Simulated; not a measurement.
# The substitutional impurity Br_O in SnO2 (P4_2/mnm) at charge +1

One charge state (+1) of a substitutional impurity in SnO2 (P4_2/mnm), run in a cell of 72 host atoms with 1 O taken out and 1 Br put in.

Main program and level: unnamed code; plane-wave PAW DFT, PBEsol and r2SCAN; relaxation and single points of a defect supercell at fixed charge in a uniform background.

**1. Starting point**

The cell holds 72 atoms: 24 Sn, 47 O and 1 Br. Its edges and angles: a = 9.537 Å, b = 9.538 Å, c = 9.634 Å, α = 90.0°, β = 90.0°, γ = 90.0°. It derives from SnO2 (space group P4_2/mnm). Nearest the centre at fractional (0.403, 0.597, 0.500): Br28 at 0.00 Å, Sn25 at 2.07 Å, Sn68 at 2.07 Å, Sn62 at 2.07 Å, O47 at 2.61 Å, O69 at 2.92 Å, O63 at 2.92 Å, O33 at 2.92 Å. The cell carries charge +1.

Structure file:

```xyz
72
Lattice="9.5366 0.0000 0.0000 0.0000 9.5379 0.0000 0.0000 0.0000 9.6341" Properties=species:S:1:pos:R:3 pbc="T T T"
Sn    2.3841    2.3845    1.6057
Sn    0.0000    0.0000    0.0000
O     1.4603    1.4609    0.0000
O     3.8444    0.9235    1.6057
O     0.9239    3.8454    1.6057
O     3.3080    3.3080    0.0000
Sn    2.3841    2.3845    4.8171
Sn    0.0000    0.0000    3.2114
O     1.4603    1.4609    3.2114
O     3.8444    0.9235    4.8171
O     0.9239    3.8454    4.8171
O     3.3080    3.3080    3.2114
Sn    2.3841    2.3845    8.0284
Sn    0.0000    0.0000    6.4228
O     1.4603    1.4609    6.4228
O     3.8444    0.9235    8.0284
O     0.9239    3.8454    8.0284
O     3.3080    3.3080    6.4228
Sn    2.3841    7.1534    1.6057
Sn    0.0000    4.7689    0.0000
O     1.4603    6.2299    0.0000
O     3.8444    5.6925    1.6057
O     0.9239    8.6143    1.6057
O     3.3080    8.0770    0.0000
Sn    2.3841    7.1534    4.8171
Sn    0.0000    4.7689    3.2114
O     1.4603    6.2299    3.2114
Br    3.8444    5.6925    4.8171
O     0.9239    8.6143    4.8171
O     3.3080    8.0770    3.2114
Sn    2.3841    7.1534    8.0284
Sn    0.0000    4.7689    6.4228
O     1.4603    6.2299    6.4228
O     3.8444    5.6925    8.0284
O     0.9239    8.6143    8.0284
O     3.3080    8.0770    6.4228
Sn    7.1524    2.3845    1.6057
Sn    4.7683    0.0000    0.0000
O     6.2286    1.4609    0.0000
O     8.6127    0.9235    1.6057
O     5.6921    3.8454    1.6057
O     8.0763    3.3080    0.0000
Sn    7.1524    2.3845    4.8171
Sn    4.7683    0.0000    3.2114
O     6.2286    1.4609    3.2114
O     8.6127    0.9235    4.8171
O     5.6921    3.8454    4.8171
O     8.0763    3.3080    3.2114
Sn    7.1524    2.3845    8.0284
Sn    4.7683    0.0000    6.4228
O     6.2286    1.4609    6.4228
O     8.6127    0.9235    8.0284
O     5.6921    3.8454    8.0284
O     8.0763    3.3080    6.4228
Sn    7.1524    7.1534    1.6057
Sn    4.7683    4.7689    0.0000
O     6.2286    6.2299    0.0000
O     8.6127    5.6925    1.6057
O     5.6921    8.6143    1.6057
O     8.0763    8.0770    0.0000
Sn    7.1524    7.1534    4.8171
Sn    4.7683    4.7689    3.2114
O     6.2286    6.2299    3.2114
O     8.6127    5.6925    4.8171
O     5.6921    8.6143    4.8171
O     8.0763    8.0770    3.2114
Sn    7.1524    7.1534    8.0284
Sn    4.7683    4.7689    6.4228
O     6.2286    6.2299    6.4228
O     8.6127    5.6925    8.0284
O     5.6921    8.6143    8.0284
O     8.0763    8.0770    6.4228
```

Known beforehand: the electronic dielectric constant, (4.60, 4.60, 4.91), and the static one, (13.48, 13.48, 10.41), from a response run on this crystal (DFPT, PBEsol) at that run's own cell.

The cell's shortest repeat is 9.5 Å.

**2. Geometry, PBEsol**

Each atom starts 0.05 Å or so off its site in a random direction: a symmetric start keeps its symmetry, and would miss off-centre moves and Jahn–Teller distortions. Forces are taken at one point at (¼, ¼, ¼). The cell holds 1 electron fewer than the neutral one, with a uniform background that keeps it neutral on the whole.

qp1.relax/input.yaml reads:

```yaml
crystal:
  lattice:
    - [4.76829321, 0.0, 0.0]
    - [0.0, 4.76893569, 0.0]
    - [0.0, 0.0, 3.21137958]
  atoms:
    - { symbol: Sn, position: [0.5, 0.5, 0.5] }
    - { symbol: Sn, position: [0.0, 0.0, 0.0] }
    - { symbol: O, position: [0.3062512, 0.30634092, 0.0] }
    - { symbol: O, position: [0.8062512, 0.19365908, 0.5] }
    - { symbol: O, position: [0.1937488, 0.80634092, 0.5] }
    - { symbol: O, position: [0.6937488, 0.69365908, 0.0] }
  supercell: [2, 2, 3]
  defects: [{ substitution: { at: 27, symbol: Br } }]
total_charge: 1
basis:
  ecutwfc: 420
  xc_grid: 2
hamiltonian:
  xc: pbesol
  pseudopotentials: { kind: paw, paw: { folder: soft_1 }, xc_functional: pbe }
kpoints:
  mp_grid: { grid: [1, 1, 1], shift: [0.25, 0.25, 0.25] }
scf:
  occupations: { method: fixed }
  max_iter: 60
output:
  forces: true
  charged_corrections: { epsilon: [4.6, 4.6, 4.91], static_epsilon: [13.48, 13.48, 10.41] }
relax:
  f_tol: 0.02
  max_steps: 80
  random_displacement: { amplitude: 0.05, seed: 1448 }
checkpoint:
  write: "../qp1.relax.run"
  compress: false
  write_wavefunctions: true
  write_every: 100000
```

Started as:

```console
$ dft run input.yaml --threads 4 --pin off --max-ram 7536MiB --backend cpu --events-out ev --progress --plain --runs-dir out
```

Numbers of over 12 decimals in the logs are rounded to 6 here.

The log of the run:

```text
[... repeated set-up lines and file paths are left out, and long positions are rounded to six places ...]
Engine: dft, x86_64-unknown-linux-gnu
Pseudopotentials: kind: paw
Pseudopotential: Sn, paw, valence charge 14, recommended cutoff 420 eV (normal), soft_1/Sn.paw
Pseudopotential: O, paw, valence charge 6, recommended cutoff 420 eV (normal), soft_1/O.paw
Pseudopotential: Br, paw, valence charge 7, recommended cutoff 420 eV (normal), soft_1/Br.paw
Functional definition: PBEsol
  exchange = pbesol_x
  correlation = pbesol_c
Crystal: 72 atoms, lattice volume = 876.309 Å³
Basis set: ecut = 420 eV, 17113 PW (Γ), exchange–correlation on 128×128×144 points (8 copies of the dense FFT grid, shifted against one another)
Bands: 384, of which v1, the nominal top of the filled ones, is band 312 counted from 1 (311 counted from 0)
Symmetry: 1 space group operations
k-points: 1
Non-local potential: Sn, projectors of the file, l = 0: 2, l = 1: 2, l = 2: 2, l = 3: 1
Non-local potential: O, projectors of the file, l = 0: 2, l = 1: 2, l = 2: 1
Non-local potential: Br, projectors of the file, l = 0: 2, l = 1: 2, l = 2: 2
PAW form: soft (Blöchl's): semilocal exchange-correlation on the pseudo side does not see the compensation charge
PAW frozen core: Sn, regenerated for the run's functional, and the local potential with it (the file was generated under x = pbe(κ = 0.804, μ = 0.219515), c = pbe(β = 0.066725))
PAW frozen core: O, regenerated for the run's functional, and the local potential with it (the file was generated under x = pbe(κ = 0.804, μ = 0.219515), c = pbe(β = 0.066725))
PAW frozen core: Br, regenerated for the run's functional, and the local potential with it (the file was generated under x = pbe(κ = 0.804, μ = 0.219515), c = pbe(β = 0.066725))
PAW one-centre angular grid: Sn, 590 points (default); XC on 64 Gauss nodes
PAW one-centre angular grid: O, 110 points (default); XC on 64 Gauss nodes
PAW one-centre angular grid: Br, 110 points (default); XC on 64 Gauss nodes
Initial density: superposition of atomic densities (chi_scale 0.1, normalization cell, long waves kept (reshape's long-wave potential 0.14 eV rms))
Initial wavefunctions: pseudopotential atomic-orbital guess
Functional: x = pbesol(κ = 0.804, μ = 0.123457), c = pbesol(β = 0.046)
SCF iter   1: F=—  HF=-171902.932326 eV  |F-HF|=—  |Δ(HF+E_count)|=         —  Δρ=7.18e-2  dr2=3.48e1  ethr=3.10e-3  ⟨swp⟩=4.0  Hψ=1241  notcnv=0  defer=68
preconditioner: auto → Resta (q_TF=auto, 2.578 Å⁻¹)  ε∞=3.5  [insulator: Δε(μ)=2.443 eV  Ē_g=19.863 eV  n_scr=250 (ndim 8)  ℏωp=31.3 eV  f_vac=0.000  ε∞_Penn≈3.5]
SCF iter   2: F=—  HF=-171895.554630 eV  |F-HF|=—  |Δ(HF+E_count)|=    7.38e0  Δρ=3.57e-2  dr2=6.01e0  ethr=3.10e-3  ⟨swp⟩=3.0  Hψ=732  notcnv=0  defer=69
SCF iter   3: F=—  HF=-171894.545040 eV  |F-HF|=—  |Δ(HF+E_count)|=    1.01e0  Δρ=1.11e-2  dr2=1.02e0  ethr=9.63e-4  ⟨swp⟩=3.0  Hψ=632  notcnv=0  defer=68
SCF iter   4: F=—  HF=-171894.421647 eV  |F-HF|=—  |Δ(HF+E_count)|=   1.23e-1  Δρ=2.51e-3  dr2=4.18e-2  ethr=1.63e-4  ⟨swp⟩=3.0  Hψ=505  notcnv=0  defer=70
SCF iter   5: F=—  HF=-171894.440666 eV  |F-HF|=—  |Δ(HF+E_count)|=   1.90e-2  Δρ=1.29e-3  dr2=1.14e-2  ethr=6.70e-6  ⟨swp⟩=2.0  Hψ=510  notcnv=0  defer=70
SCF iter   6: F=—  HF=-171894.442035 eV  |F-HF|=—  |Δ(HF+E_count)|=   1.37e-3  Δρ=5.68e-4  dr2=2.26e-3  ethr=1.82e-6  ⟨swp⟩=2.0  Hψ=510  notcnv=0  defer=70
SCF iter   7: F=—  HF=-171894.443649 eV  |F-HF|=—  |Δ(HF+E_count)|=   1.61e-3  Δρ=1.54e-4  dr2=1.87e-4  ethr=3.62e-7  ⟨swp⟩=2.0  Hψ=502  notcnv=0  defer=69
SCF iter   8: F=—  HF=-171894.443714 eV  |F-HF|=—  |Δ(HF+E_count)|=   6.55e-5  Δρ=7.90e-5  dr2=4.64e-5  ethr=2.99e-8  ⟨swp⟩=2.0  Hψ=506  notcnv=0  defer=70
SCF iter   9: F=-171894.443713 eV  HF=-171894.443713 eV  |F-HF|=6.15e-7  |Δ(HF+E_count)|=   1.58e-6  Δρ=1.18e-5  dr2=1.23e-6  ethr=1.60e-9  ⟨swp⟩=3.0  Hψ=1263  notcnv=0
SCF 1 converged in 9 iterations: F = -171894.443713 eV  dr2 = 1.23e-6
  greatest PAW one-centre occupation: 0.997 electrons in one spin orbital (limit 2), on the Sn atom at site 55 (counted from 0), in its partial waves of l = 2
relax step   1: F+E_penalty+E_count = -171894.44371318 eV  Δ(F+E_penalty+E_count) = +0.000e0 eV  max|allowed force component| = 1.370e1 eV/Å  Δτ_max = 0.0000 Å  (9 SCF iters, dr2 threshold 1.00e-5 eV, accepted)
[... the SCF cycles and remarks between the steps are left out from here to the last step ...]
relax step   2: F+E_penalty+E_count = -171900.54459751 eV  Δ(F+E_penalty+E_count) = -6.101e0 eV  max|allowed force component| = 3.771e0 eV/Å  Δτ_max = 0.1949 Å  (7 SCF iters, dr2 threshold 1.00e-4 eV, accepted)
relax step   3: F+E_penalty+E_count = -171902.62559866 eV  Δ(F+E_penalty+E_count) = -2.081e0 eV  max|allowed force component| = 1.364e0 eV/Å  Δτ_max = 0.1946 Å  (7 SCF iters, dr2 threshold 1.00e-4 eV, accepted)
relax step   4: F+E_penalty+E_count = -171903.01679522 eV  Δ(F+E_penalty+E_count) = -3.912e-1 eV  max|allowed force component| = 2.918e-1 eV/Å  Δτ_max = 0.2000 Å  (6 SCF iters, dr2 threshold 1.00e-4 eV, accepted)
relax step   5: F+E_penalty+E_count = -171903.04399617 eV  Δ(F+E_penalty+E_count) = -2.720e-2 eV  max|allowed force component| = 4.457e-1 eV/Å  Δτ_max = 0.1954 Å  (7 SCF iters, dr2 threshold 5.32e-6 eV, accepted)
relax step   6: F+E_penalty+E_count = -171903.08073932 eV  Δ(F+E_penalty+E_count) = -3.674e-2 eV  max|allowed force component| = 9.281e-2 eV/Å  Δτ_max = 0.0961 Å  (7 SCF iters, dr2 threshold 1.24e-5 eV, accepted)
relax step   7: F+E_penalty+E_count = -171903.08448159 eV  Δ(F+E_penalty+E_count) = -3.742e-3 eV  max|allowed force component| = 1.255e-2 eV/Å  Δτ_max = 0.0196 Å  (6 SCF iters, dr2 threshold 5.38e-7 eV, accepted)
iter 1 solved again at ethr=6.97e-11 eV; its pass at ethr=3.10e-3 eV (dr2=4.35e-7 eV) is discarded
SCF iter   1: F=—  HF=-171903.084704 eV  |F-HF|=—  |Δ(HF+E_count)|=         —  Δρ=7.81e-6  dr2=4.32e-7  ethr=6.97e-11  ⟨swp⟩=1.0  Hψ=959  notcnv=0  defer=68
SCF iter   2: F=—  HF=-171903.084482 eV  |F-HF|=—  |Δ(HF+E_count)|=   2.22e-4  Δρ=3.29e-6  dr2=9.47e-8  ethr=1.60e-11  ⟨swp⟩=3.0  Hψ=1463  notcnv=0
SCF iter   3: F=-171903.084482 eV  HF=-171903.084482 eV  |F-HF|=1.59e-8  |Δ(HF+E_count)|=   2.16e-8  Δρ=1.87e-6  dr2=3.47e-8  ethr=1.52e-11  ⟨swp⟩=2.0  Hψ=1042  notcnv=0
SCF 8 converged in 3 iterations: F = -171903.084482 eV  dr2 = 3.47e-8
relax step   8: F+E_penalty+E_count = -171903.08448178 eV  Δ(F+E_penalty+E_count) = -1.946e-7 eV  max|allowed force component| = 1.245e-2 eV/Å  Δτ_max = 0.0000 Å  (3 SCF iters, accepted)
NSCF: frozen V_eff on 1 k-points
the band table was solved once a step of the walk had ended and its energy, with any forces and stress, was formed, with the checks that follow a solve (1676 applications of the Hamiltonian). They found nothing against the state; [...]
SCF converged after 3 iterations
Free energy (F): -171903.084482 eV
Harris-Foulkes:  -171903.084482 eV  (|F-HF|=1.59e-8)
Internal energy: -171903.084482 eV  (E = F + TS)
E sigma→0 (E₀):  -171903.084482 eV
Fermi energy:    9.186861 eV
--- Per-component energies (eV) ---
  E_band       = -1475.919480
  E_kinetic    = 12150.720652
  E_local      = -38223.219094  (includes V_loc(G=0)·N_el)
  E_nonlocal   = 6072.320180
  E_hartree    = 17380.067921
  E_xc         = -6483.931481
  E_vxc        = -6278.415159  (∫ρ·V_xc dr)
  E_paw        = -112863.256448  (= ΣΔE_a)
  E_vpaw       = -9957.508699  (= ΣTr[D̂ρ^β])
  E_aug_tail   = 0.045607  (compensation charges beyond the density's cutoff)
  E_ewald      = -49944.418771
  E_core_change = 8.586952  (= ΣΔE_core)
  E_smearing   = -0.000000  (= −TS)
  E_closure    = -0.000000  (closes the sum)
  E_deformation_potential = 17.722372  (in the stress; not in F)
  Σ components = -171903.084482   (vs F -171903.084482, Δ=0.00e0)
--- Forces (eV/Å), atoms counted from 1 ---
  atom   1  Sn     0.00377744     0.00101044     0.00270739
  atom   2  Sn     0.00154768    -0.00315185    -0.00030839
  [... 15 atoms left out ...]
  atom  18  O      0.00154753    -0.00039384    -0.00195638
  [... 6 atoms left out ...]
  atom  25  Sn    -0.00455954    -0.00479027     0.00070796
  [... 1 atom left out ...]
  atom  27  O     -0.00455143    -0.00140033    -0.00245175
  atom  28  Br    -0.00917171     0.01234527    -0.00304570
  [... 4 atoms left out ...]
  atom  33  O     -0.00740598     0.00108554     0.00488356
  [... 13 atoms left out ...]
  atom  47  O      0.01141099    -0.00991336    -0.00053341
  [... 14 atoms left out ...]
  atom  62  Sn     0.00591619    -0.00141565    -0.01244763
  atom  63  O      0.00122101    -0.00085522    -0.00149615
  [... 4 atoms left out ...]
  atom  68  Sn     0.00420062    -0.00077705     0.01072545
  atom  69  O      0.00091272    -0.00119203     0.00121526
  [... 3 atoms left out ...]
  max |Σ_I F_I| component: 1.80e-5 eV/Å
--- Charged-cell corrections in eV (Makov–Payne, q = +1.000 e, ε = [13.480, 13.480, 10.410]) ---
  F (periodic)     = -171903.084482  (uncorrected; the corrections below are reported, never added to it)
  E_corr1          = +0.171457  (monopole, q²α_M/2ε̄L, of the cell on which ε is isotropic)
  F Makov-Payne    = -171902.913025  (F + E_corr1; no measured alignment; for a localised charge, not one spread in a band: unchecked)
  no potential alignment in this run, which stands beside a crystal: run the host's input off dft write-host-input, and read the two finished runs by dft place-levels (neither reads a slab, a wire or a sheet, whose cell leaves a vacuum)
--- Band table (eV) ---
  k-point 0: bands = ["-11.9889", "-11.8059", "-11.7211", "-11.6682", [... 376 left out ...] "19.9454", "20.0099", "20.0815", "20.1289"]
--- Relaxed structure (8 steps of the walk, 8 accepted, 0 SCFs on fresh bases) ---
  F+E_penalty+E_count = -171903.08448178 eV   max|allowed force component| = 1.245e-2 eV/Å
  atoms:
    - { symbol: Sn, position: [0.251087, 0.248670, 0.166038] }
    - { symbol: Sn, position: [0.005177, -0.004159, 0.000135] }
    [... 15 atoms left out ...]
    - { symbol: O, position: [0.361150, 0.331713, 0.669711] }
    [... 6 atoms left out ...]
    - { symbol: Sn, position: [0.229432, 0.789248, 0.500124] }
    [... 1 atom left out ...]
    - { symbol: O, position: [0.140380, 0.669773, 0.335437] }
    - { symbol: Br, position: [0.355729, 0.567103, 0.500202] }
    [... 4 atoms left out ...]
    - { symbol: O, position: [0.140211, 0.670008, 0.664849] }
    [... 13 atoms left out ...]
    - { symbol: O, position: [0.605195, 0.404513, 0.500103] }
    [... 14 atoms left out ...]
    - { symbol: Sn, position: [0.522235, 0.481878, 0.318808] }
    - { symbol: O, position: [0.653232, 0.651228, 0.333359] }
    [... 4 atoms left out ...]
    - { symbol: Sn, position: [0.522330, 0.481812, 0.681456] }
    - { symbol: O, position: [0.653321, 0.651178, 0.666949] }
    [... 3 atoms left out ...]
```

Elapsed: 93 s, on 4 threads of Intel Xeon Platinum 8223CL at 3.00GHz (Skylake/Cascade Lake), shared host; peak memory 2.2 GiB.

Relaxation path:

```
step  energy less that of the first step (eV)  largest force component (eV/Å)
   1                                   0.0000                         13.6962
   2                                  -6.1009                          3.7709
   3                                  -8.1819                          1.3642
   4                                  -8.5731                          0.2918
   5                                  -8.6003                          0.4457
   6                                  -8.6370                          0.0928
   7                                  -8.6408                          0.0126
   8                                  -8.6408                          0.0124
```

The atoms that moved most (Å, from the sites as typed, ahead of the random displacement, the mean shift of all atoms taken out):

```
atom      dx      dy      dz  length
Br28  -0.452  -0.286   0.001   0.534
Sn25  -0.196   0.372   0.000   0.420
Sn68   0.213  -0.176   0.141   0.310
Sn62   0.213  -0.175  -0.141   0.310
 O29  -0.134   0.209   0.000   0.248
 O18   0.137  -0.147   0.028   0.202
 O33  -0.123   0.158  -0.019   0.201
 O27  -0.121   0.156   0.019   0.198
```

The largest force component ends at 0.0124 eV/Å, within the tolerance of 0.02 eV/Å. The energy fell by 8.64 eV, counted from the randomly displaced start.

Neighbours of Br28 at the end:

```
atom  distance (Å)
Sn25         2.437
Sn68         2.497
Sn62         2.497
 O12         2.774
 O27         2.774
 O33         2.776
 O18         2.777
 O47         2.840
```

[end of part 1 of 2]

[Logs are printed without paths, hosts, clocks, repeated set-up lines and the standing remarks that a program may print on its own settings, such as how far it seeks lower states.]

[Hosts, paths, dates, database ids (printed as entryN), source tags and the programs' standing remarks are cut or masked in the printed files.]

[A defect's name tells the site on which it was built; relaxed atoms can leave that site.]

[For some hosts the program warned that the k-mesh of the response run may be too coarse for force constants and the static dielectric constant; such warnings are not shown here.]
